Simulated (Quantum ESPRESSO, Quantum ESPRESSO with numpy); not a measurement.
# KBr: band edges, effective masses and transport, part 4 of 4

Aim: where do the bands of KBr have their extrema, how heavy are electrons and holes, and what Seebeck coefficient follows?

Quantum ESPRESSO 7.5; DFT PBE, scalar-relativistic, plane waves, PseudoDojo norm-conserving pseudopotentials, table sr-pbe-0.4.1-standard.

So far, gap on the ground-state mesh (eV): step 2 (a first look on a coarse mesh) 4.44; step 3 (ground state) 4.44.

### Step 6. Boltzmann transport at constant relaxation time

The bands are interpolated by star functions and summed on a fine mesh. With rigid bands and one relaxation time τ, the Seebeck coefficient is free of τ and the conductivities scale with it.

This step: DFT PBE, scalar-relativistic, plane waves, PseudoDojo norm-conserving pseudopotentials, table sr-pbe-0.4.1-standard (Quantum ESPRESSO with numpy post-processing).

Numbers from this step:

| Property | Result |
| --- | --- |
| hole density-of-states mass at 300 K | 5.75 m_e, all valleys |
| electron density-of-states mass at 300 K | 0.385 m_e, all valleys; rough where light |
| gap used | 4.436 eV |

Rigid bands, constant relaxation time; rows that the mesh does not resolve are left out; x, y and z agree. Transport, by row, the first 40 of 48 rows:

```
T (K)  doping (cm^-3, + holes)  mu - E_VBM (eV)  S x (uV/K)  sigma/tau x (1/(Ω m s))  kappa_e/tau x (W/(m K s))  S² sigma/tau x (W/(m K² s))  R_H, B along z (cm³/C)  Lorenz number (1e-8 V²/K²)  conductivity mass (m_e)  minority/majority carriers  mean S with tau ~ 1/DOS (uV/K)
  300                 -1.00e21            5.225       -13.2                  5.09e19                    3.71e14                       8.84e9                -0.00622                        2.43                    0.554                    5.90e-89                              -4
  300                 -3.00e20            4.825       -27.4                  1.84e19                    1.33e14                      1.38e10                 -0.0208                        2.41                     0.46                    1.00e-81                           -14.6
  300                 -1.00e20             4.63       -53.8                  6.70e18                    4.66e13                      1.94e10                 -0.0625                        2.32                     0.42                    5.90e-78                           -32.8
  300                 -3.00e19            4.519      -109.7                  2.10e18                    1.33e13                      2.53e10                  -0.208                        2.12                    0.403                    1.40e-75                           -77.2
  300                 -1.00e19            4.464      -183.6                  7.12e17                    4.19e12                      2.40e10                  -0.624                        1.96                    0.396                    3.60e-74                            -144
  300                 -3.00e18            4.422      -278.8                  2.15e17                    1.21e12                      1.67e10                   -2.08                        1.88                    0.393                    5.90e-73                          -235.2
  300                 -1.00e18            4.391      -370.9                  7.19e16                    4.00e11                       9.89e9                   -6.22                        1.86                    0.392                    5.90e-72                          -325.8
  300                 -1.00e17             4.33      -568.2                  7.20e15                    3.98e10                       2.32e9                   -62.2                        1.84                    0.391                    6.20e-70                          -522.3
  300                  1.00e17           0.2107       914.8                  9.01e14                     4.88e9                       7.54e8                    93.9                        1.81                     3.13                    6.30e-70                             859
  300                  1.00e18           0.1511       716.4                  9.01e15                    4.88e10                       4.62e9                    9.39                        1.81                     3.13                    6.30e-72                           660.6
  300                  3.00e18           0.1227       621.8                  2.70e16                    1.47e11                      1.04e10                    3.13                        1.81                     3.13                    6.90e-73                             566
  300                  1.00e19           0.0914       518.3                  9.00e16                    4.89e11                      2.42e10                   0.939                        1.81                     3.13                    6.20e-74                           462.5
  300                  3.00e19           0.0625       424.1                  2.70e17                    1.47e12                      4.85e10                   0.313                        1.81                     3.14                    6.80e-75                           368.5
  300                  1.00e20           0.0296       322.1                  8.94e17                    4.91e12                      9.28e10                  0.0941                        1.83                     3.15                    5.70e-76                           267.1
  300                  3.00e20          -0.0036       232.4                  2.64e18                    1.49e13                      1.43e11                  0.0315                        1.88                      3.2                    5.30e-77                           178.8
  300                  1.00e21          -0.0501       144.5                  8.37e18                    5.04e13                      1.75e11                 0.00956                        2.01                     3.37                    2.60e-78                            93.6
  600                 -1.00e21            5.221       -26.3                  5.07e19                    7.31e14                      3.51e10                -0.00623                         2.4                    0.556                    1.60e-44                            -8.3
  600                 -3.00e20            4.818       -54.2                  1.82e19                    2.53e14                      5.35e10                 -0.0208                        2.31                    0.464                    1.30e-40                           -28.8
  600                 -1.00e20            4.618      -101.9                  6.59e18                    8.43e13                      6.84e10                 -0.0625                        2.13                    0.427                    1.90e-38                           -66.9
  600                 -3.00e19            4.494      -180.8                  2.05e18                    2.41e13                      6.70e10                  -0.208                        1.96                    0.412                    7.00e-37                          -138.3
  600                 -1.00e19            4.417      -266.8                  6.92e17                    7.80e12                      4.93e10                  -0.625                        1.88                    0.407                    9.10e-36                          -220.9
  600                 -3.00e18            4.348      -367.4                  2.08e17                    2.31e12                      2.81e10                   -2.08                        1.85                    0.405                    1.20e-34                          -319.9
  600                 -1.00e18            4.289      -461.1                  6.96e16                    7.68e11                      1.48e10                   -6.25                        1.84                    0.405                    1.10e-33                          -413.1
  600                 -1.00e17            4.169      -659.1                  6.96e15                    7.66e10                       3.02e9                   -62.5                        1.83                    0.405                    1.10e-31                          -610.9
  600                  1.00e17           0.4838        1016                  7.38e14                     7.64e9                       7.63e8                     100                        1.73                     3.82                    1.10e-31                           947.6
  600                  1.00e18           0.3647       818.1                  7.38e15                    7.64e10                       4.94e9                      10                        1.73                     3.82                    1.10e-33                           749.2
  600                  3.00e18           0.3079       723.4                  2.22e16                    2.29e11                      1.16e10                    3.34                        1.73                     3.82                    1.20e-34                           654.6
  600                  1.00e19           0.2456       619.7                  7.38e16                    7.64e11                      2.83e10                       1                        1.73                     3.82                    1.10e-35                           550.9
  600                  3.00e19           0.1885       525.3                  2.21e17                    2.29e12                      6.10e10                   0.334                        1.73                     3.82                    1.20e-36                           456.4
  600                  1.00e20           0.1253       422.3                  7.34e17                    7.63e12                      1.31e11                     0.1                        1.73                     3.84                    1.10e-37                           353.4
  600                  3.00e20           0.0659       329.6                  2.18e18                    2.28e13                      2.37e11                  0.0335                        1.74                     3.88                    1.10e-38                           260.7
  600                  1.00e21           -0.005       232.6                  6.99e18                    7.46e13                      3.78e11                  0.0101                        1.78                     4.03                    8.70e-40                           163.5
  900                 -1.00e21            5.214       -39.4                  5.03e19                    1.06e15                      7.82e10                -0.00625                        2.35                    0.561                    1.60e-29                             -13
  900                 -3.00e20            4.808       -79.5                  1.80e19                    3.56e14                      1.13e11                 -0.0209                         2.2                     0.47                    1.00e-26                           -44.6
  900                 -1.00e20            4.597      -140.7                  6.45e18                    1.17e14                      1.28e11                 -0.0626                        2.02                    0.437                    4.60e-25                           -97.9
  900                 -3.00e19            4.452      -228.9                  2.00e18                    3.41e13                      1.05e11                  -0.209                         1.9                    0.424                    1.00e-23                          -181.4
  900                 -1.00e19            4.352      -318.7                  6.72e17                    1.12e13                      6.82e10                  -0.626                        1.85                     0.42                    1.10e-22                          -269.2
  900                 -3.00e18            4.253      -420.6                  2.02e17                    3.34e12                      3.58e10                   -2.09                        1.83                    0.418                    1.30e-21                          -370.3
  900                 -1.00e18            4.166      -514.8                  6.74e16                    1.11e12                      1.79e10                   -6.26                        1.83                    0.418                    1.20e-20                          -464.3
  900                 -1.00e17            3.987      -712.9                  6.75e15                    1.11e11                       3.43e9                   -62.6                        1.83                    0.418                    1.20e-18                          -662.3
```

Mean of the diagonal. Table of Seebeck coefficient by p-type doping:

```
p-type doping (cm^-3)  300 K (μV/K)  600 K (μV/K)  900 K (μV/K)
               1.0e17           915          1016          1076
               1.0e18           716           818           877
               3.0e18           622           723           783
               1.0e19           518           620           679
               3.0e19           424           525           584
               1.0e20           322           422           481
               3.0e20           232           330           387
               1.0e21           144           233           287
```

The density of states has structure finer than the step of the table below, so its rows give means over 0.25 eV, whole bins alone (the curve runs from -1.5 to 5.9 eV). Peaks (eV: height): -0.820: 8.51, -0.340: 21.7.

Density of states against energy, zero at the valence-band maximum; means over each step:

```
energy (eV)  density of states (states/eV/cell)
      -1.25                               0.142
      -1.00                                2.84
      -0.75                                4.44
      -0.50                                5.52
      -0.25                                10.1
       0.00                               0.923
       0.25                                   0
       0.50                                   0
       0.75                                   0
       1.00                                   0
       1.25                                   0
       1.50                                   0
       1.75                                   0
       2.00                                   0
       2.25                                   0
       2.50                                   0
       2.75                                   0
       3.00                                   0
       3.25                                   0
       3.50                                   0
       3.75                                   0
       4.00                                   0
       4.25                                   0
       4.50                              0.0275
       4.75                              0.0774
       5.00                               0.121
       5.25                               0.169
       5.50                               0.225
       5.75                               0.303
```

Settings: bands on 18×18×18 points, 1247 star functions (5 a point), sums on 108×108×108; no shift of the gap.

The thermal density-of-states mass of electrons, 0.39 mₑ, agrees with 0.38 mₑ from the curvature and the valley count.

### Step 7. Outcome

```
gap                                                      : 4.436 eV, direct
valence-band maximum                                     : Γ
conduction-band minimum                                  : Γ
electron masses (mₑ)                                     : 0.38, 0.38, 0.38
hole masses along [100], from the top branch down (mₑ)   : 3.78, 3.78, 0.584
hole masses along [111], from the top branch down (mₑ)   : 2.9, 2.9, 0.646
Seebeck coefficient at 300 K, n-type 1e19 cm⁻³ (x, y, z) : -184, -184, -184 µV/K
Seebeck coefficient at 300 K, p-type 1e19 cm⁻³ (x, y, z) : 518, 518, 518 µV/K
```

KBr has a direct gap of 4.44 eV at this level, from Γ to Γ, with conductivity masses of 0.38 mₑ (from the curvature) for electrons and 3.1 mₑ (thermal average) for holes. The conduction valley is nearly isotropic. The valence top is 3-fold degenerate, so holes have several branches whose masses depend on direction. Spin–orbit coupling, left out here, would split a branch off, which lowers the hole density of states and the p-type Seebeck coefficient. At 1e20 cm⁻³ and 300 K the power factor over τ is larger for holes, by a factor of 4.8; equal relaxation times are assumed, which favours heavy bands. Between 1e17 and 1e18 cm⁻³ the Seebeck coefficient of holes falls by 198 µV/K, the (k/e) ln 10 = 198 µV/K a decade of a non-degenerate gas. Holes in wide-gap halides tend to trap themselves and hop, and such crystals are hard to dope, so the p-type rows are formal. Semilocal functionals usually give gaps that are too small, and light masses that are too light along with them. Spin–orbit coupling is left out, which can shift and split bands of the heavier elements.

Wall times in the study that this comes from, which may hold more runs than are used here (Quantum ESPRESSO's pw.x, PBE, KBr, 2 atoms, cutoff 74 Ry), all on 4 MPI ranks of Arm Neoverse V1, shared host:

| run | k-mesh | dense mesh | runs | wall time |
| --- | --- | --- | --- | --- |
| SCF | 6×6×6 | – | 2 | 5.9 to 7.2 s each |
| states at fixed density | 18×18×18 | 18×18×18 | 1 | 77 s |
| bands at fixed density | – | – | 1 | 40 s |

Each time is that of one step. Some steps read the files of earlier runs, which need not all be listed here.

[Launcher and loader lines and one remark on files are left out of these logs.]

[Logs are printed without paths, hosts, clocks, repeated set-up lines and the standing remarks that a program may print on its own settings, such as how far it seeks lower states.]

[Hosts, paths, dates, database ids (printed as entryN), source tags and the programs' standing remarks are cut or masked in the printed files.]
